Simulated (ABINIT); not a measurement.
# Quasiparticle gap of GeS (Pnma) in ABINIT

How does a plane-wave GW calculation on GeS (Pnma) run from the first input to the gap?

Program: ABINIT 10.8.3. Level of theory: PBE and many-body steps on it, plane waves. Results are calculated unless marked as measured.

**Experimental background.**

- Gap 1.78 eV: optical gap: neutral exciton X, direct transition at Gamma, polarized along armchair; exciton binding not added; photoluminescence and reflectance contrast; 5 K; bulk crystal (“Anisotropic Optical and Vibrational Properties of GeS”, 2021, pmc:8624986).

- Gap 1.778 eV: optical gap: free neutral exciton (X) energy extrapolated to 0 K, armchair polarized, from PL; temperature-dependent photoluminescence, O'Donnell fit; 0 K; bulk crystal (about 50 nm thick flake encapsulated in h-BN) (“Optical properties of orthorhombic germanium sulfide: Unveiling the Anisotropic Nature of Wannier Exciton”, 2023, arxiv:2305.00174).

## (1) Set-up

Symmetry: Pnma, No. 62, orthorhombic system. The conventional cell has a = 10.481 Å, b = 3.646 Å, c = 4.299 Å, α = 90.00°, β = 90.00°, γ = 90.00°. Nearest to Ge lie 3 S at 2.44 to 2.45 Å. Nearest to S lie 3 Ge at 2.44 to 2.45 Å. Farther neighbours and most contacts between anions are not listed.

The cell and positions come from the Crystallography Open Database and are kept as given unless a step says otherwise.

## (2) Ground state

This step: ABINIT 10.8.3; DFT, PBE, plane waves, norm-conserving pseudopotentials.

The ground-state density comes first.

run.abi

```
acell 3*1.0 Angstrom
rprim 
  10.481000000000 0.000000000000 0.000000000000
  0.000000000000 3.646000000000 0.000000000000
  0.000000000000 0.000000000000 4.299000000000
ntypat 2
znucl 32 16
natom 8
typat 1 1 1 1 2 2 2 2
xred 
  0.122100000000 0.250000000000 0.127700000000
  0.377900000000 0.750000000000 0.627700000000
  0.622100000000 0.250000000000 0.372300000000
  0.877900000000 0.750000000000 0.872300000000
  0.849500000000 0.250000000000 0.502300000000
  0.650500000000 0.750000000000 0.002300000000
  0.349500000000 0.250000000000 0.997700000000
  0.150500000000 0.750000000000 0.497700000000
pp_dirpath "pseudos"
pseudos "Ge.upf, S.upf"
ecut 56
ngkpt 2 4 4
nshiftk 1
shiftk 0 0 0
kptopt 1
chksymbreak 0
nband 64
occopt 1
tolvrs 1e-08
nstep 60
prtwf 0
indata_prefix "in"
outdata_prefix "out"
tmpdata_prefix "tmp"
```

On the command line:

```console
$ OMP_NUM_THREADS=1 mpirun -n 4 abinit run.abi > log
```

Numbers of over 12 decimals in the logs are rounded to 6 here.

What it wrote:

```text
.Version 10.8.3 of ABINIT. v10.8.2 released Aug 2026.

 Symmetries : space group Pn m a (# 62); Bravais oP (primitive ortho.)
================================================================================
 Values of the parameters that define the memory need of the present run
     intxc =       0    ionmov =       0      iscf =       7    lmnmax =       6
     lnmax =       6     mgfft =     135  mpssoang =       3    mqgrid =    6673
     natom =       8  nloc_mem =       1    nspden =       1   nspinor =       1
    nsppol =       1      nsym =       8    n1xccc =    2501    ntypat =       2
    occopt =       1   xclevel =       2
-    mband =          64        mffmem =           1         mkmem =           5
       mpw =       22222          nfft =      388800          nkpt =          18
================================================================================
  Rough estimation (10% accuracy) of disk space for files :
================================================================================

--------------------------------------------------------------------------------
------------- Echo of variables that govern the present computation ------------
--------------------------------------------------------------------------------
 -outvars: echo values of preprocessed input variables --------
            acell      1.8897261259E+00  1.8897261259E+00  1.8897261259E+00 Bohr

      chksymbreak           0
             ecut      5.60000000E+01 Hartree
-          fftalg         312

              ixc     -101130
              kpt      0.00000000E+00  0.00000000E+00  0.00000000E+00
                       5.00000000E-01  0.00000000E+00  0.00000000E+00
                       0.00000000E+00  2.50000000E-01  0.00000000E+00
                       5.00000000E-01  2.50000000E-01  0.00000000E+00
                       0.00000000E+00  5.00000000E-01  0.00000000E+00
                       5.00000000E-01  5.00000000E-01  0.00000000E+00
                       0.00000000E+00  0.00000000E+00  2.50000000E-01
                       5.00000000E-01  0.00000000E+00  2.50000000E-01
                       0.00000000E+00  2.50000000E-01  2.50000000E-01
   [... 7 further rows ...]
                       0.00000000E+00  5.00000000E-01  5.00000000E-01
                       5.00000000E-01  5.00000000E-01  5.00000000E-01
         kptrlatt        2    0    0      0    4    0      0    0    4
          kptrlen      2.75597658E+01
P           mkmem           5
            natom           8
            nband          64
            ngfft         135      48      60
             nkpt          18
            nstep          60
             nsym           8
           ntypat           2
              occ      2.000000  2.000000  2.000000  2.000000  2.000000  2.000000
                       2.000000  2.000000  2.000000  2.000000  2.000000  2.000000
                       2.000000  2.000000  2.000000  2.000000  2.000000  2.000000
                       2.000000  2.000000  2.000000  2.000000  2.000000  2.000000
                       2.000000  2.000000  2.000000  2.000000  2.000000  2.000000
                       2.000000  2.000000  2.000000  2.000000  2.000000  2.000000
                       2.000000  2.000000  2.000000  2.000000  2.000000  2.000000
                       2.000000  2.000000  2.000000  2.000000  2.000000  2.000000
                       2.000000  2.000000  2.000000  2.000000  2.000000  2.000000
                       2.000000  2.000000  0.000000  0.000000  0.000000  0.000000
                       0.000000  0.000000  0.000000  0.000000
            prtwf           0
            rprim      1.0481000000E+01  0.0000000000E+00  0.0000000000E+00
[...]
spgroup          62

           tolvrs      1.00000000E-08

             xred      1.2210000000E-01  2.5000000000E-01  1.2770000000E-01
[...]
znucl       32.00000   16.00000

================================================================================

 chkinp: Checking input parameters for consistency.

================================================================================
== DATASET  1 ==================================================================
-   mpi_nproc: 4, omp_nthreads: 1 (-1 if OMP is not activated)

--- !DatasetInfo
iteration_state: {dtset: 1, }
dimensions: {natom: 8, nkpt: 18, mband: 64, nsppol: 1, nspinor: 1, nspden: 1, mpw: 22222, }
cutoff_energies: {ecut:  56.0, pawecutdg:  -1.0, }
electrons: {nelect:   1.12000000E+02, charge:   0.00000000E+00, occopt:   1.00000000E+00, tsmear:   1.00000000E-02, }

 Real(R)+Recip(G) space primitive vectors, cartesian coordinates (Bohr,Bohr^-1):
 R(1)= 19.8062195  0.0000000  0.0000000  G(1)=  0.0504892  0.0000000  0.0000000
 R(2)=  0.0000000  6.8899415  0.0000000  G(2)=  0.0000000  0.1451391  0.0000000
 R(3)=  0.0000000  0.0000000  8.1239326  G(3)=  0.0000000  0.0000000  0.1230931
 Unit cell volume ucvol=  1.1086218E+03 bohr^3
 Angles (23,13,12)=  9.00000000E+01  9.00000000E+01  9.00000000E+01 degrees

 getcut: wavevector=  0.0000  0.0000  0.0000  ngfft= 135  48  60
         ecut(hartree)=     56.000   => boxcut(ratio)=   2.00837

--- Pseudopotential description ------------------------------------------------
- Ge Generated using ONCVPSP code by D. R. Hamann
[...]
sigma(3 3)= -4.05197964E-05  sigma(2 1)=  0.00000000E+00

--- !ResultsGS
iteration_state: {dtset: 1, }
comment   : Summary of ground state results
lattice_vectors:
- [ 19.8062195,   0.0000000,   0.0000000, ]
- [  0.0000000,   6.8899415,   0.0000000, ]
- [  0.0000000,   0.0000000,   8.1239326, ]
lattice_lengths: [  19.80622,    6.88994,    8.12393, ]
lattice_angles: [ 90.000,  90.000,  90.000, ] # degrees, (23, 13, 12)
lattice_volume:   1.1086218E+03
convergence: {deltae: -8.413E-12, res2:  5.315E-10, residm:  7.609E-05, diffor: null, }
etotal    :  -1.16267184E+03
entropy   :   0.00000000E+00
fermie    :   1.99302832E-01
cartesian_stress_tensor: # hartree/bohr^3
- [ -5.34900229E-05,   0.00000000E+00,   0.00000000E+00, ]
- [  0.00000000E+00,  -8.12210857E-05,   0.00000000E+00, ]
- [  0.00000000E+00,   0.00000000E+00,  -4.05197964E-05, ]
pressure_GPa:   1.7185E+00
xred      :
- [  1.2210E-01,   2.5000E-01,   1.2770E-01, Ge]
- [  3.7790E-01,   7.5000E-01,   6.2770E-01, Ge]
- [  6.2210E-01,   2.5000E-01,   3.7230E-01, Ge]
- [  8.7790E-01,   7.5000E-01,   8.7230E-01, Ge]
- [  8.4950E-01,   2.5000E-01,   5.0230E-01,  S]
- [  6.5050E-01,   7.5000E-01,   2.3000E-03,  S]
- [  3.4950E-01,   2.5000E-01,   9.9770E-01,  S]
- [  1.5050E-01,   7.5000E-01,   4.9770E-01,  S]
cartesian_forces: # hartree/bohr
- [ -1.19471242E-03,  -2.00365503E-31,  -1.82736506E-03, ]
- [  1.19471242E-03,   7.15591082E-31,  -1.82736506E-03, ]
- [ -1.19471242E-03,  -2.00365503E-31,   1.82736506E-03, ]
- [  1.19471242E-03,   7.15591082E-31,   1.82736506E-03, ]
- [  9.90211725E-04,  -4.29354649E-31,  -1.83501705E-03, ]
- [ -9.90211725E-04,  -2.00365503E-31,  -1.83501705E-03, ]
- [  9.90211725E-04,  -2.00365503E-31,   1.83501705E-03, ]
- [ -9.90211725E-04,  -2.00365503E-31,   1.83501705E-03, ]
force_length_stats: {min:   2.08513952E-03, max:   2.18325464E-03, mean:   2.13419708E-03, }

 Integrated electronic density in atomic spheres:
 ------------------------------------------------
 Atom  Sphere_radius  Integrated_density
[...]
================================================================================

 ----iterations are completed or convergence reached----

 Mean square residual over all n,k,spin=   25.033E-08; max=  76.088E-06
 reduced coordinates (array xred) for    8 atoms
[...]
0.877900000000      0.750000000000      0.872300000000
       0.849500000000      0.250000000000      0.502300000000
       0.650500000000      0.750000000000      0.002300000000
       0.349500000000      0.250000000000      0.997700000000
       0.150500000000      0.750000000000      0.497700000000
 rms dE/dt=  1.5205E-02; max dE/dt=  2.3663E-02; dE/dt below (all hartree)
    1       0.023662736457      0.000000000000      0.014845390618
    2      -0.023662736457     -0.000000000000      0.014845390618
    3       0.023662736457      0.000000000000     -0.014845390618
    4      -0.023662736457     -0.000000000000     -0.014845390618
    5      -0.019612350798      0.000000000000      0.014907554853
    6       0.019612350798      0.000000000000      0.014907554853
    7      -0.019612350798      0.000000000000     -0.014907554853
    8       0.019612350798      0.000000000000     -0.014907554853

 cartesian coordinates (angstrom) at end:
    1      1.279730     0.911500     0.548982
[...]
cartesian forces (hartree/bohr) at end:
[...]
frms,max,avg= 1.2325047E-03 1.8350170E-03   0.000E+00  0.000E+00  0.000E+00 h/b

 cartesian forces (eV/Angstrom) at end:
[...]
4      0.061435     0.000000     0.093967
    5      0.050919    -0.000000    -0.094360
    6     -0.050919    -0.000000    -0.094360
    7      0.050919    -0.000000     0.094360
    8     -0.050919    -0.000000     0.094360
 frms,max,avg= 6.3377942E-02 9.4360371E-02   0.000E+00  0.000E+00  0.000E+00 e/A
 length scales=  1.889726125908  1.889726125908  1.889726125908 bohr
              =  1.000000000000  1.000000000000  1.000000000000 angstroms
 prteigrs : about to open file out_EIG
 Fermi (or HOMO) energy (hartree) =   0.19930   Average Vxc (hartree)=  -0.37526
 Eigenvalues (hartree) for nkpt=  18  k points:
 kpt#   1, nband= 64, wtk=  0.03125, kpt=  0.0000  0.0000  0.0000 (reduced coord)
  -5.81063   -5.81063   -5.81063   -5.81063   -3.86853   -3.86853   -3.86853   -3.86853
  -3.86820   -3.86820   -3.86820   -3.86820   -3.86655   -3.86655   -3.86655   -3.86655
  -0.69847   -0.69836   -0.69819   -0.69812   -0.69804   -0.69798   -0.69797   -0.69792
  -0.69686   -0.69684   -0.69661   -0.69659   -0.69656   -0.69648   -0.69597   -0.69584
  -0.69584   -0.69583   -0.69566   -0.69565   -0.33785   -0.32372   -0.27878   -0.25494
  -0.09595   -0.07289   -0.01356    0.01101    0.02009    0.04973    0.05947    0.06802
   0.07115    0.08517    0.11823    0.12356    0.13827    0.16813    0.16843    0.19930
   0.24085    0.29428    0.30193    0.31183    0.31564    0.32459    0.34494    0.37290
 prteigrs : prtvol=0 or 1, do not print more k-points.

--- !EnergyTerms
iteration_state     : {dtset: 1, }
comment             : Components of total free energy in Hartree
kinetic             :  5.50654190764202E+02
hartree             :  5.12948092819163E+02
xc                  : -1.22624842739591E+02
Ewald energy        : -5.08470823781439E+02
psp_core            :  1.28148752367402E+01
local_psp           : -1.32589613312537E+03
non_local_psp       : -2.82097201452960E+02
total_energy        : -1.16267184227925E+03
total_energy_eV     : -3.16379125775871E+04
band_energy         : -1.67674787928501E+02

 Cartesian components of stress tensor (hartree/bohr^3)
  sigma(1 1)= -5.34900229E-05  sigma(3 2)=  0.00000000E+00
  sigma(2 2)= -8.12210857E-05  sigma(3 1)=  0.00000000E+00
  sigma(3 3)= -4.05197964E-05  sigma(2 1)=  0.00000000E+00

-Cartesian components of stress tensor (GPa)         [Pressure=  1.7185E+00 GPa]
- sigma(1 1)= -1.57373081E+00  sigma(3 2)=  0.00000000E+00
- sigma(2 2)= -2.38960684E+00  sigma(3 1)=  0.00000000E+00
- sigma(3 3)= -1.19213357E+00  sigma(2 1)=  0.00000000E+00

== END DATASET(S) ==============================================================
================================================================================

 -outvars: echo values of variables after computation  --------
           etotal     -1.1626718423E+03
            nband          64
             nkpt          18
          spgroup          62
 [... the other variables as echoed above ...]

 Calculation completed.
```

Run time: 6.3 min. Hardware: 4 MPI ranks of Arm Neoverse V2, shared host; peak memory 1 GiB; 25 min of CPU time.

Numbers from this step:

| Item | Value |
| --- | --- |
| total energy | -31637.9126 eV |
| gap | 1.131 eV |
| k of the valence top | 0, 0, 0 |
| k of the conduction bottom | 0, 0, 0 |
| least direct gap | 1.131 eV |
| pressure | 1.718 GPa |

The gap is direct, at Γ.

The cutoff was set for levels, not for stress, so the pressure can be off by some GPa.

[end of part 1 of 3]

[Paths, hosts, dates, memory and timing lines, banners, echoed tables and standing remarks are left out of the program output.]

[Logs are printed without paths, hosts, clocks, repeated set-up lines and the standing remarks that a program may print on its own settings, such as how far it seeks lower states.]

[Runs of the session that timed out or met a known fault of the program may be left out.]

[Hosts, paths, dates, database ids (printed as entryN), source tags and the programs' standing remarks are cut or masked in the printed files.]

[G0W0 gaps are taken among the corrected bands and points alone; a level outside them can change the order at an edge.]

[Where the unnamed code stands beside ABINIT at settings called matched, ABINIT's density can come from a denser mesh and the files from another edition; pairs whose starting gaps differed by over 0.03 eV were left out, so agreement reads better than it is.]
